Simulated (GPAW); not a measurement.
Li2HN (R3m), Li K edge of atom 2, with 1 N at 2.07 Å, 3 H at 2.08 Å and 3 N at 2.29 Å (7-fold, site symmetry 3m). Method: GPAW, LDA, full core hole (charged cell), 32-atom cell with 7.2 Å between holes, 5×5×5 k points, dipole transitions, Gaussian full width 0.9 eV up to 4 eV, rising linearly to 3.5 eV at 25 eV.

```xyz
4
Lattice="1.8016 1.0401 3.0323 -1.8016 1.0401 3.0323 0.0000 -2.0803 3.0323" Properties=species:S:1:pos:R:3 pbc="T T T"
N     0.0000    0.0000    0.2272
Li    0.0000    0.0000    2.2993
Li    0.0000    0.0000    6.5298
H     0.0000    0.0000    8.2918
```

Energy from the lowest empty level; a common scale on which the isotropic spectrum has a mean of 1 over the first 20 eV.

| E (eV) | curve 1 | curve 2 |
| --- | --- | --- |
| -2.0 | 0.00 | 0.00 |
| -1.0 | 0.00 | 0.00 |
| 0.0 | 0.11 | 0.10 |
| 1.0 | 1.99 | 0.79 |
| 2.0 | 1.54 | 0.80 |
| 3.0 | 0.58 | 2.07 |
| 4.0 | 2.66 | 2.78 |
| 5.0 | 2.75 | 0.41 |
| 6.0 | 1.61 | 1.38 |
| 7.0 | 0.48 | 1.69 |
| 8.0 | 0.60 | 1.57 |
| 9.0 | 0.39 | 0.78 |
| 10.0 | 0.30 | 0.43 |
| 11.0 | 0.51 | 0.92 |
| 12.0 | 0.76 | 1.33 |
| 13.0 | 1.04 | 1.31 |
| 14.0 | 1.19 | 0.92 |
| 15.0 | 0.92 | 0.62 |
| 16.0 | 0.63 | 0.52 |
| 17.0 | 0.52 | 0.46 |
| 18.0 | 0.50 | 0.41 |
| 19.0 | 0.51 | 0.40 |
| 20.0 | 0.47 | 0.43 |
| 21.0 | 0.38 | 0.43 |
| 22.0 | 0.33 | 0.39 |
| 23.0 | 0.33 | 0.37 |
| 24.0 | 0.35 | 0.36 |
| 25.0 | 0.39 | 0.34 |
| 26.0 | 0.42 | 0.33 |
| 27.0 | 0.44 | 0.32 |
| 28.0 | 0.44 | 0.32 |
| 29.0 | 0.41 | 0.33 |
| 30.0 | 0.40 | 0.33 |
| 31.0 | 0.42 | 0.34 |

Q: The curves are for the electric vector along different Cartesian axes of the cell as given, averaged over the symmetry-equivalent atoms. Which is which?

Curve 1: along x (⊥ c) (the other in-plane axis gives the same curve within 3 %), main maxima 1.4 eV (2.58), 4.2 eV (2.81) and 5.3 eV (2.98). Curve 2: along z (c), main maxima 3.6 eV (4.46), 6.6 eV (1.83) and 12.5 eV (1.37). A K edge sees empty p states on the absorber. Each direction probes the empty orbitals that point along it. The crystal has 2 inequivalent Li sites and not all are shown here, while a measurement adds them all. The mesh is coarse (0.24 Å⁻¹ between points), so small maxima may be mesh ripples.

Wall times of the underlying runs (GPAW, LDA, Li2HN, cutoff 500 eV), all on 4 MPI ranks of Arm Neoverse V2, shared host:

| run | atoms | k-mesh | spectrum's k-mesh | empty bands | core hole | wall time |
| --- | --- | --- | --- | --- | --- | --- |
| SCF | 4 | 8×8×8 | – | – | – | 5.7 s |
| core-level spectrum | 32 | 4×4×4 | 5×5×5 | 165 | FCH | 7.6 min |

[Banner, clock and machine lines of the logs are left out without a mark of their own.]

[Logs are printed without paths, hosts, clocks, repeated set-up lines and the standing remarks that a program may print on its own settings, such as how far it seeks lower states.]

[Hosts, paths, dates, database ids (printed as entryN), source tags and the programs' standing remarks are cut or masked in the printed files.]

[Lists of maxima count a maximum above −3 eV only where it reaches 4 % of the highest in the window and stands out from its surroundings by 2 % of it (1.5 % where it reaches 55 %); shoulders and weaker maxima are passed over, and of the rest the first, up to two pre-edge ones and the few strongest are named.]
